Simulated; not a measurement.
## Charge state +2 of V_S-Na_Cd in CdS (P6_3mc)

One charge state (+2) of a complex in CdS (P6_3mc), run in a cell of 72 host atoms with 1 site emptied and Na put on another atom's site.

Main program and level: unnamed code; plane-wave PAW DFT, r2SCAN and PBEsol; relaxation and single points of a defect supercell at fixed charge in a uniform background.

## (1) The starting structure

The cell holds 71 atoms: 35 Cd, 35 S and 1 Na. Its edges and angles: a = 12.492 Å, b = 12.492 Å, c = 13.535 Å, α = 90.0°, β = 90.0°, γ = 120.0°. It derives from CdS (space group P6_3mc). Nearest the centre at fractional (0.500, 0.333, 0.469): Na30 at 1.27 Å, S32 at 3.20 Å, Cd33 at 3.20 Å, S3 at 3.21 Å, Cd61 at 3.21 Å, Cd37 at 3.21 Å, S27 at 3.21 Å, Cd36 at 3.99 Å. The cell carries charge +2.

Known beforehand: the electronic dielectric constant, (6.29, 6.29, 6.38), and the static one, (9.82, 9.82, 10.49), computed on the host (DFPT, PBEsol, on the r2SCAN cell), and a cell off the functional's own equilibrium shifts the ionic part.

The cell's shortest repeat is 12.5 Å.

The run is spin-polarised, with the moment locked to 1 μB.

## (2) Relaxation, r2SCAN

Each atom starts 0.05 Å or so off its site in a random direction: a symmetric start keeps its symmetry, and would miss off-centre moves and Jahn–Teller distortions. Forces are taken at one point at (¼, ¼, ¼). The cell holds 2 electrons fewer than the neutral one, with a uniform background that keeps it neutral on the whole. The electron count is odd, so at least one spin is unpaired; this run locks the moment at 1 μB.

File qp2_M1.relax/input.yaml:

```yaml
crystal:
  lattice:
    - [12.49167814, -9.0e-08, 0.0]
    - [-6.245839, 10.81811065, 0.0]
    - [0.0, 0.0, 13.53501593]
  atoms:
    - { symbol: Cd, position: [0.22222222, 0.11111111, 0.25005261] }
    - { symbol: Cd, position: [0.11111111, 0.22222222, 5.261e-05] }
    - { symbol: S, position: [0.22222222, 0.11111111, 0.43844739] }
    - { symbol: S, position: [0.11111111, 0.22222222, 0.18844739] }
    - { symbol: Cd, position: [0.22222222, 0.11111111, 0.75005261] }
    - { symbol: Cd, position: [0.11111111, 0.22222222, 0.50005261] }
    - { symbol: S, position: [0.22222222, 0.11111111, 0.93844739] }
    - { symbol: S, position: [0.11111111, 0.22222222, 0.68844739] }
    - { symbol: Cd, position: [0.22222222, 0.44444444, 0.25005261] }
    - { symbol: Cd, position: [0.11111111, 0.55555556, 5.261e-05] }
    - { symbol: S, position: [0.22222222, 0.44444444, 0.43844739] }
    - { symbol: S, position: [0.11111111, 0.55555556, 0.18844739] }
    - { symbol: Cd, position: [0.22222222, 0.44444444, 0.75005261] }
    - { symbol: Cd, position: [0.11111111, 0.55555556, 0.50005261] }
    - { symbol: S, position: [0.22222222, 0.44444444, 0.93844739] }
    - { symbol: S, position: [0.11111111, 0.55555556, 0.68844739] }
    - { symbol: Cd, position: [0.22222222, 0.77777778, 0.25005261] }
    - { symbol: Cd, position: [0.11111111, 0.88888889, 5.261e-05] }
    - { symbol: S, position: [0.22222222, 0.77777778, 0.43844739] }
    - { symbol: S, position: [0.11111111, 0.88888889, 0.18844739] }
    - { symbol: Cd, position: [0.22222222, 0.77777778, 0.75005261] }
    - { symbol: Cd, position: [0.11111111, 0.88888889, 0.50005261] }
    - { symbol: S, position: [0.22222222, 0.77777778, 0.93844739] }
    - { symbol: S, position: [0.11111111, 0.88888889, 0.68844739] }
    - { symbol: Cd, position: [0.55555556, 0.11111111, 0.25005261] }
    - { symbol: Cd, position: [0.44444444, 0.22222222, 5.261e-05] }
    - { symbol: S, position: [0.55555556, 0.11111111, 0.43844739] }
    - { symbol: S, position: [0.44444444, 0.22222222, 0.18844739] }
    - { symbol: Cd, position: [0.55555556, 0.11111111, 0.75005261] }
    - { symbol: Na, position: [0.44444444, 0.22222222, 0.50005261] }
    - { symbol: S, position: [0.55555556, 0.11111111, 0.93844739] }
    - { symbol: S, position: [0.44444444, 0.22222222, 0.68844739] }
    - { symbol: Cd, position: [0.55555556, 0.44444444, 0.25005261] }
    - { symbol: Cd, position: [0.44444444, 0.55555556, 5.261e-05] }
    - { symbol: S, position: [0.44444444, 0.55555556, 0.18844739] }
    - { symbol: Cd, position: [0.55555556, 0.44444444, 0.75005261] }
    - { symbol: Cd, position: [0.44444444, 0.55555556, 0.50005261] }
    - { symbol: S, position: [0.55555556, 0.44444444, 0.93844739] }
    - { symbol: S, position: [0.44444444, 0.55555556, 0.68844739] }
    - { symbol: Cd, position: [0.55555556, 0.77777778, 0.25005261] }
    - { symbol: Cd, position: [0.44444444, 0.88888889, 5.261e-05] }
    - { symbol: S, position: [0.55555556, 0.77777778, 0.43844739] }
    - { symbol: S, position: [0.44444444, 0.88888889, 0.18844739] }
    - { symbol: Cd, position: [0.55555556, 0.77777778, 0.75005261] }
    - { symbol: Cd, position: [0.44444444, 0.88888889, 0.50005261] }
    - { symbol: S, position: [0.55555556, 0.77777778, 0.93844739] }
    - { symbol: S, position: [0.44444444, 0.88888889, 0.68844739] }
    - { symbol: Cd, position: [0.88888889, 0.11111111, 0.25005261] }
    - { symbol: Cd, position: [0.77777778, 0.22222222, 5.261e-05] }
    - { symbol: S, position: [0.88888889, 0.11111111, 0.43844739] }
    - { symbol: S, position: [0.77777778, 0.22222222, 0.18844739] }
    - { symbol: Cd, position: [0.88888889, 0.11111111, 0.75005261] }
    - { symbol: Cd, position: [0.77777778, 0.22222222, 0.50005261] }
    - { symbol: S, position: [0.88888889, 0.11111111, 0.93844739] }
    - { symbol: S, position: [0.77777778, 0.22222222, 0.68844739] }
    - { symbol: Cd, position: [0.88888889, 0.44444444, 0.25005261] }
    - { symbol: Cd, position: [0.77777778, 0.55555556, 5.261e-05] }
    - { symbol: S, position: [0.88888889, 0.44444444, 0.43844739] }
    - { symbol: S, position: [0.77777778, 0.55555556, 0.18844739] }
    - { symbol: Cd, position: [0.88888889, 0.44444444, 0.75005261] }
    - { symbol: Cd, position: [0.77777778, 0.55555556, 0.50005261] }
    - { symbol: S, position: [0.88888889, 0.44444444, 0.93844739] }
    - { symbol: S, position: [0.77777778, 0.55555556, 0.68844739] }
    - { symbol: Cd, position: [0.88888889, 0.77777778, 0.25005261] }
    - { symbol: Cd, position: [0.77777778, 0.88888889, 5.261e-05] }
    - { symbol: S, position: [0.88888889, 0.77777778, 0.43844739] }
    - { symbol: S, position: [0.77777778, 0.88888889, 0.18844739] }
    - { symbol: Cd, position: [0.88888889, 0.77777778, 0.75005261] }
    - { symbol: Cd, position: [0.77777778, 0.88888889, 0.50005261] }
    - { symbol: S, position: [0.88888889, 0.77777778, 0.93844739] }
    - { symbol: S, position: [0.77777778, 0.88888889, 0.68844739] }
  host:
    repeats: [3, 3, 2]
    atoms:
      - { symbol: Cd, position: [0.66666667, 0.33333333, 0.50010522] }
      - { symbol: Cd, position: [0.33333333, 0.66666667, 0.00010522] }
      - { symbol: S, position: [0.66666667, 0.33333333, 0.87689478] }
      - { symbol: S, position: [0.33333333, 0.66666667, 0.37689478] }
total_charge: 2
basis:
  ecutwfc: 500
  xc_grid: 2
hamiltonian:
  xc: r2scan
  pseudopotentials: { kind: paw, paw: { folder: soft_1 } }
kpoints:
  mp_grid: { grid: [1, 1, 1], shift: [0.25, 0.25, 0.25] }
magnetization:
  spin_polarized: true
  initial_magnetization: 1
  spin_locking: { lock_magnetization: hard }
scf:
  occupations: { method: fixed }
  max_iter: 100
output:
  forces: true
  charged_corrections:
    epsilon: [6.29, 6.29, 6.38]
    static_epsilon: [9.82, 9.82, 10.49]
    defect_position: [0.5, 0.333333, 0.46925]
relax:
  f_tol: 0.02
  max_steps: 80
  random_displacement: { amplitude: 0.05, seed: 6458 }
checkpoint:
  write: "../qp2_M1.relax.run"
  compress: false
  write_wavefunctions: true
  write_every: 100000
```

Started as:

```
$ dft run input.yaml --threads 32 --pin off --max-ram 56524MiB --backend cuda --events-out ev --progress --plain --runs-dir out --max-vram 78GiB
```

The program printed:

```text
Warning: This run holds its total moment fixed (magnetization.spin_locking.lock_magnetization: hard) and mixes its density by anderson or broyden (scf.mixing.algorithm, typed or taken by auto). Slabs  [...]
Engine: dft, aarch64-unknown-linux-gnu
[...]
Pseudopotential: Cd, paw, valence charge 20, recommended cutoff 500 eV (meta_gga), soft_1/Cd.paw
Pseudopotential: S, paw, valence charge 6, recommended cutoff 500 eV (meta_gga), soft_1/S.paw
Pseudopotential: Na, paw, valence charge 9, recommended cutoff 500 eV (meta_gga), soft_1/Na.paw
Functional definition: r2SCAN
[...]
Crystal: 71 atoms, lattice volume = 1829.073 Å³
Basis set: ecut = 500 eV, 46549 PW (Γ), exchange–correlation on 192×192×200 points (8 copies of the dense FFT grid, shifted against one another)
Bands: 551, of which v1, the nominal top of the filled ones, is band 459 counted from 1 (458 counted from 0)
[...]
k-points: 1
[...]
Functional: x = r2scan, c = r2scan; τ floored in thin density (d = 2e-4 eV/Å³)
[...]
SCF iter   1: F=—  HF=-322651.885695 eV  |F-HF|=—  |Δ(HF+E_count)|=         —  Δρ=1.89e-2 (↑1.83e-2 ↓1.89e-2)  dr2=2.26e1  dr2_τ=1.07e-1  dr2_m=1.33e-2  M=1.000 μB ∫|m|=1.041 μB  β_m=1.20  ethr=2.46e- [...]
[...]
spin=Collinear: Resta preconditioning applied to the charge; magnetization (m = ρ↑ − ρ↓) channel mixes plain (no charge-response kernel on spin).
SCF iter   2: F=—  HF=-322649.005395 eV  |F-HF|=—  |Δ(HF+E_count)|=    2.88e0  Δρ=1.18e-2 (↑1.18e-2 ↓1.17e-2)  dr2=9.51e0  dr2_τ=1.47e-1  dr2_m=5.53e-4  M=1.000 μB ∫|m|=1.173 μB  β_m=1.20  ethr=2.46e- [...]
[...]
SCF 1 converged in 15 iterations: F = -322648.875974 eV  dr2 = 2.31e-6
[...]
SCF 7 converged in 12 iterations: F = -322650.837044 eV  dr2 = 2.18e-8
[...]
SCF 8 converged in 2 iterations: F = -322650.837044 eV  dr2 = 1.50e-8
[...]
```

The job ended after 22 s (1 × NVIDIA GB200 with 32 threads of Arm Neoverse V2, shared host; peak memory 4.5 GiB).

Relaxation path:

| step | energy less that of the first step (eV) | largest force component (eV/Å) |
| --- | --- | --- |
| 1 | 0.0000 | 1.2872 |
| 2 | -1.2713 | 0.7637 |
| 3 | -1.7325 | 0.4290 |
| 4 | -1.9025 | 0.1812 |
| 5 | -1.9535 | 0.0427 |
| 6 | -1.9600 | 0.0153 |
| 7 | -1.9611 | 0.0079 |

The atoms that moved most (Å, from the sites as typed, ahead of the random displacement):

| atom | dx | dy | dz | length |
| --- | --- | --- | --- | --- |
| Cd33 | 0.016 | -0.064 | -0.802 | 0.805 |
| Cd37 | -0.543 | 0.313 | 0.259 | 0.678 |
| Cd61 | 0.535 | 0.317 | 0.261 | 0.675 |
| Na30 | -0.010 | 0.176 | -0.066 | 0.189 |
| Cd36 | 0.010 | -0.077 | 0.125 | 0.147 |
| S38 | -0.002 | 0.003 | 0.139 | 0.139 |
| S28 | -0.003 | -0.120 | -0.022 | 0.122 |
| Cd26 | -0.016 | -0.086 | -0.061 | 0.107 |

The largest force component ends at 0.0079 eV/Å, within the tolerance of 0.02 eV/Å. The energy fell by 1.96 eV, counted from the randomly displaced start.

Neighbours of the ideal centre at the end:

| atom | distance (Å) |
| --- | --- |
| Na30 | 1.083 |
| S27 | 3.223 |
| S32 | 3.229 |
| S3 | 3.231 |
| Cd61 | 3.835 |
| Cd37 | 3.839 |
| Cd33 | 3.939 |
| S28 | 4.046 |
| Cd36 | 4.083 |

## (3) Single point

The relaxed structure is kept and the sampling changed to a 2×2×2 shifted mesh. This run also reports how far each state near the gap is spread, and the spin density at the nuclei.

The sampling is now a 2×2×2 shifted mesh.

File qp2_M1.point/input.yaml:

```yaml
crystal:
  checkpoint: "../qp2_M1.relax.run"
  host: checkpoint
total_charge: 2
basis:
  ecutwfc: 500
  xc_grid: 2
hamiltonian:
  xc: r2scan
  pseudopotentials: { kind: paw, paw: { folder: soft_1 } }
kpoints:
  mp_grid: { grid: [2, 2, 2], shift: [0.5, 0.5, 0.5] }
magnetization:
  spin_polarized: true
  initial_magnetization: 1
  spin_locking: { lock_magnetization: hard }
scf:
  occupations: { method: fermi_dirac, width: 0.01 }
  max_iter: 100
output:
  forces: true
  eigenvalues: true
  charged_corrections:
    epsilon: [6.29, 6.29, 6.38]
    static_epsilon: [9.82, 9.82, 10.49]
    defect_position: [0.5, 0.333333, 0.46925]
  eigenstates: { localisation: true }
  populations: true
  efg: {}
checkpoint:
  read: "../qp2_M1.relax.run"
  write: "../qp2_M1.point.run"
  compress: false
  write_wavefunctions: false
  write_every: 100000
```

The program printed:

```text
[...]
crystal.checkpoint: the structure is that of <dir>, a `relax` run, at its step 7: its result, under r2scan at a charge of 2 e; 71 atoms read, 0 with a starting moment; crystal.structure_sha256 for thi [...]
Cd: output.efg is read without spin–orbit coupling, which moves field gradients at and beside such atoms by some per cent and up to a factor of two; PAW files take it under magnetization.noncollinear  [...]
[...]
Crystal: 71 atoms, lattice volume = 1829.073 Å³
Basis set: ecut = 500 eV, 46549 PW (Γ), exchange–correlation on 192×192×200 points (8 copies of the dense FFT grid, shifted against one another)
Bands: 551, of which v1, the nominal top of the filled ones, is band 459 counted from 1 (458 counted from 0)
[...]
k-points: 4 of 8 (time reversal used)
[...]
SCF 1 converged in 13 iterations: F = -322650.155318 eV  dr2 = 8.72e-9
[...]
SCF converged after 13 iterations
[...]
--- Löwdin populations: 71 sites ---
[...]
spilling = 0.006837 (of n_electrons = 917.000000)
[...]
```

It took 19 s on 1 × NVIDIA GB200 with 32 threads; peak memory 5.8 GiB.

Under r2SCAN at a 2×2×2 shifted mesh the largest force component on this structure is 0.07 eV/Å.

From eigenstates.tsv, first k-point; energies on the run's zero. The participation number counts the atoms that a state is spread over, of 71; bands count from 0.

| spin | band | energy (eV) | occupation | participation | largest share on | share |
| --- | --- | --- | --- | --- | --- | --- |
| down | 453 | 5.656 | 1.00 | 42.5 | S32 | 0.06 |
| down | 454 | 5.683 | 1.00 | 41.8 | S32 | 0.06 |
| down | 455 | 5.703 | 1.00 | 41.2 | S27 | 0.06 |
| down | 456 | 5.752 | 1.00 | 30.2 | S3 | 0.11 |
| down | 457 | 5.870 | 1.00 | 41.2 | S3 | 0.05 |
| down | 458 | 5.929 | 0.77 | 27.9 | S27 | 0.10 |
| down | 459 | 8.676 | 0.00 | 49.3 | Cd61 | 0.07 |
| down | 460 | 9.178 | 0.00 | 26.4 | Cd37 | 0.10 |
| down | 461 | 9.276 | 0.00 | 42.8 | Cd37 | 0.08 |
| down | 462 | 9.440 | 0.00 | 46.6 | Cd33 | 0.06 |
| down | 463 | 9.584 | 0.00 | 37.7 | Cd61 | 0.09 |
| up | 453 | 5.629 | 1.00 | 43.3 | S32 | 0.05 |
| up | 454 | 5.654 | 1.00 | 41.6 | S32 | 0.06 |
| up | 455 | 5.674 | 1.00 | 42.0 | S27 | 0.06 |
| up | 456 | 5.714 | 1.00 | 32.6 | S3 | 0.10 |
| up | 457 | 5.840 | 1.00 | 42.1 | S3 | 0.05 |
| up | 458 | 5.887 | 1.00 | 33.5 | S27 | 0.08 |
| up | 459 | 8.664 | 0.00 | 49.7 | Cd61 | 0.06 |
| up | 460 | 9.169 | 0.00 | 26.9 | Cd37 | 0.10 |
| up | 461 | 9.265 | 0.00 | 43.1 | Cd37 | 0.08 |
| up | 462 | 9.430 | 0.00 | 46.1 | Cd33 | 0.06 |
| up | 463 | 9.576 | 0.00 | 37.8 | Cd61 | 0.09 |

The atoms' spheres hold 0.81 of the 1 μB, none over 0.04 μB.

Isotropic hyperfine couplings from the contact spin densities (Fermi contact term with core polarisation, no dipolar part), the largest:

| atom | isotope | distance from the centre (Å) | contact spin density (e/Å³) | A (MHz) |
| --- | --- | --- | --- | --- |
| Cd53 | 111Cd | 4.36 | -0.325 | 45.9 |
| Cd6 | 111Cd | 4.40 | -0.309 | 43.6 |
| Cd25 | 111Cd | 4.41 | -0.307 | 43.4 |
| Cd29 | 111Cd | 4.94 | -0.305 | 43.1 |
| Cd5 | 111Cd | 4.92 | -0.296 | 41.8 |
| Cd49 | 111Cd | 7.70 | -0.293 | 41.3 |
| Cd52 | 111Cd | 7.70 | -0.289 | 40.8 |
| Cd1 | 111Cd | 4.40 | -0.287 | 40.5 |
| Cd2 | 111Cd | 7.72 | -0.283 | 39.9 |
| Cd48 | 111Cd | 7.32 | -0.277 | 39.1 |

## (4) Levels and charges at this geometry, PBEsol

PBEsol on the same structure is run to see how far the result rests on the functional, though not on the errors that semilocal functionals share; the sampling changes too, to one point at (¼, ¼, ¼), so differences hold both changes. This run also reports how far each state near the gap is spread, and the spin density at the nuclei.

The sampling is now one point at (¼, ¼, ¼).

File qp2_M1.pbesol/input.yaml:

```yaml
crystal:
  checkpoint: "../qp2_M1.relax.run"
  host: checkpoint
total_charge: 2
basis:
  ecutwfc: 420
  xc_grid: 2
hamiltonian:
  xc: pbesol
  pseudopotentials: { kind: paw, paw: { folder: soft_1 }, xc_functional: pbe }
kpoints:
  mp_grid: { grid: [1, 1, 1], shift: [0.25, 0.25, 0.25] }
magnetization:
  spin_polarized: true
  initial_magnetization: 1
  spin_locking: { lock_magnetization: hard }
scf:
  occupations: { method: fermi_dirac, width: 0.01 }
  max_iter: 100
output:
  forces: true
  eigenvalues: true
  charged_corrections:
    epsilon: [6.29, 6.29, 6.38]
    static_epsilon: [9.82, 9.82, 10.49]
    defect_position: [0.5, 0.333333, 0.46925]
  eigenstates: { localisation: true }
  populations: true
  efg: {}
checkpoint:
  write: "../qp2_M1.pbesol.run"
  compress: false
  write_wavefunctions: false
  write_every: 100000
```

The program printed:

```text
[...]
Crystal: 71 atoms, lattice volume = 1829.073 Å³
[...]
SCF iter   2: F=—  HF=-318951.086529 eV  |F-HF|=—  |Δ(HF+E_count)|=    3.10e0  Δρ=9.70e-3 (↑9.44e-3 ↓9.70e-3)  dr2=6.25e0  dr2_m=4.24e-3  M=1.000 μB ∫|m|=1.023 μB  β_m=0.51  ethr=1.68e-3  ⟨swp⟩=3.0  H [...]
SCF iter   3: F=—  HF=-318949.705550 eV  |F-HF|=—  |Δ(HF+E_count)|=    1.38e0  Δρ=2.89e-3 (↑2.82e-3 ↓2.89e-3)  dr2=6.53e-1  dr2_m=2.60e-3  M=1.000 μB ∫|m|=1.060 μB  β_m=0.69  ethr=6.82e-4  ⟨swp⟩=2.0   [...]
[...]
SCF 1 converged in 13 iterations: F = -318949.737441 eV  dr2 = 4.24e-8
[...]
SCF converged after 13 iterations
[...]
--- Löwdin populations: 71 sites ---
[...]
spilling = 0.007551 (of n_electrons = 917.000000)
[...]
```

Run time: 6.1 s. Hardware: 1 × NVIDIA GB200 with 32 threads; peak memory 2.2 GiB; 72 s of CPU time.

Under PBEsol at one point at (¼, ¼, ¼) the largest force component on this structure is 0.12 eV/Å, so it isn't at rest in these settings.

The largest moments in the atoms' spheres: S27 0.05, S3 0.05, S50 0.04, S51 0.03, S32 0.03, S55 0.03 μB.

Contact couplings A = (2/3) μ0 ge μB gN μN ρs / (2S h), for each element's most abundant magnetic isotope:

| atom | isotope | distance from the centre (Å) | contact spin density (e/Å³) | A (MHz) |
| --- | --- | --- | --- | --- |
| Cd6 | 111Cd | 4.40 | -0.276 | 38.9 |
| Cd53 | 111Cd | 4.36 | -0.269 | 37.9 |
| Cd25 | 111Cd | 4.41 | -0.248 | 35.0 |
| Cd1 | 111Cd | 4.40 | -0.228 | 32.2 |
| Cd5 | 111Cd | 4.92 | -0.218 | 30.7 |

From the caveats of place-levels on the r2SCAN run of this state at a 2×2×2 shifted mesh, each cut to its opening words:

- charge +2 (1 μB): it parts from the run at its places by a charge that spreads by about 4 Å along one vector (1.9 Å or more is wide), by its potential at epsilon [6.29, 6.29, [...]
- charge +2 (1 μB): a band-filling correction moves a carrier to the host's band edge, which changes its energy by -0.333 eV
- charge +2 (1 μB): the far atoms show a dipole or second moment of the defect's charge, for which the correction takes or leaves out 0.059 eV: further moments aren't read, and [...]
- charge +2 (1 μB): its moments are held at its close (magnetization.spin_locking), by a field of 0.008 eV a Bohr magneton, and its energy and levels are of the state that this [...]
- charge +2 (1 μB): flagged: stability check not made

## (5) Outcome

```yaml
charge: +2
total_moment: 1.00 μB, locked in the input
energy_gained_in_the_first_finished_relaxation_of_this_state_as_set_up: 1.96 eV, from the randomly displaced start
largest_displacement_from_the_ideal_sites_r2scan: 0.81 Å
atoms_nearest_to_the_centre_r2scan: Na 1.08, S 3.22, S 3.23, S 3.23, Cd 3.84, Cd 3.84 Å
states_at_the_filling_edge_r2scan_2x2x2_shifted_mesh: filled in part
states_at_the_filling_edge_pbesol_one_point_at: filled in part
largest_moment_in_an_atom_s_sphere_pbesol_one_point_at: 0.05 μB on S27; 1 other comes within a tenth of that
```

In words: At charge +2 the cell relaxes by 1.96 eV from its start (a figure that depends in part on that start) in its first finished relaxation; after the last one (r2SCAN) atoms stand up to 0.81 Å from the ideal sites. place-levels (r2SCAN) holds charge +2 at 1 μB, and puts (+2/+1) at 0.00 eV (with band filling) above the valence top, with a gap of 1.63 eV. The energy fell by 1.961 eV from the randomly displaced start; against the sites as typed, Cd33 ends farthest off, by 0.81 Å. Against a neutral run at the same places, place-levels reads the difference in charge as wide (3.98 Å where it is widest against the cell, wide from 1.87 Å); the carrier so read can be that of either run. Under r2SCAN at a 2×2×2 shifted mesh, some levels at the filling edge are filled in part, under a smearing of 0.01 eV. Under r2SCAN at a 2×2×2 shifted mesh, the place-levels run that reads this state adds a band-filling term of -0.33 eV, which it does where it finds carriers beyond a band edge of the host. Under r2SCAN the spin or a carrier reads as spread out; as far as it is, those hyperfine couplings shrink as the cell grows and aren't those of a centre alone. Under PBEsol at one point at (¼, ¼, ¼), some levels at the filling edge are filled in part, under a smearing of 0.01 eV. Under PBEsol at one point at (¼, ¼, ¼), the place-levels run that reads this state adds a band-filling term of -0.41 eV, which it does where it finds carriers beyond a band edge of the host. What this leaves open (r2SCAN results): r2SCAN makes the gap too small and tends to spread out bound carriers; spin–orbit coupling, which can matter with heavy atoms, is left out.

[Logs are printed without paths, hosts, clocks, repeated set-up lines and the standing remarks that a program may print on its own settings, such as how far it seeks lower states.]

[Hosts, paths, dates, database ids (printed as entryN), source tags and the programs' standing remarks are cut or masked in the printed files.]

[A defect's name tells the site on which it was built; relaxed atoms can leave that site.]

[For some hosts the program warned that the k-mesh of the response run may be too coarse for force constants and the static dielectric constant; such warnings are not shown here.]
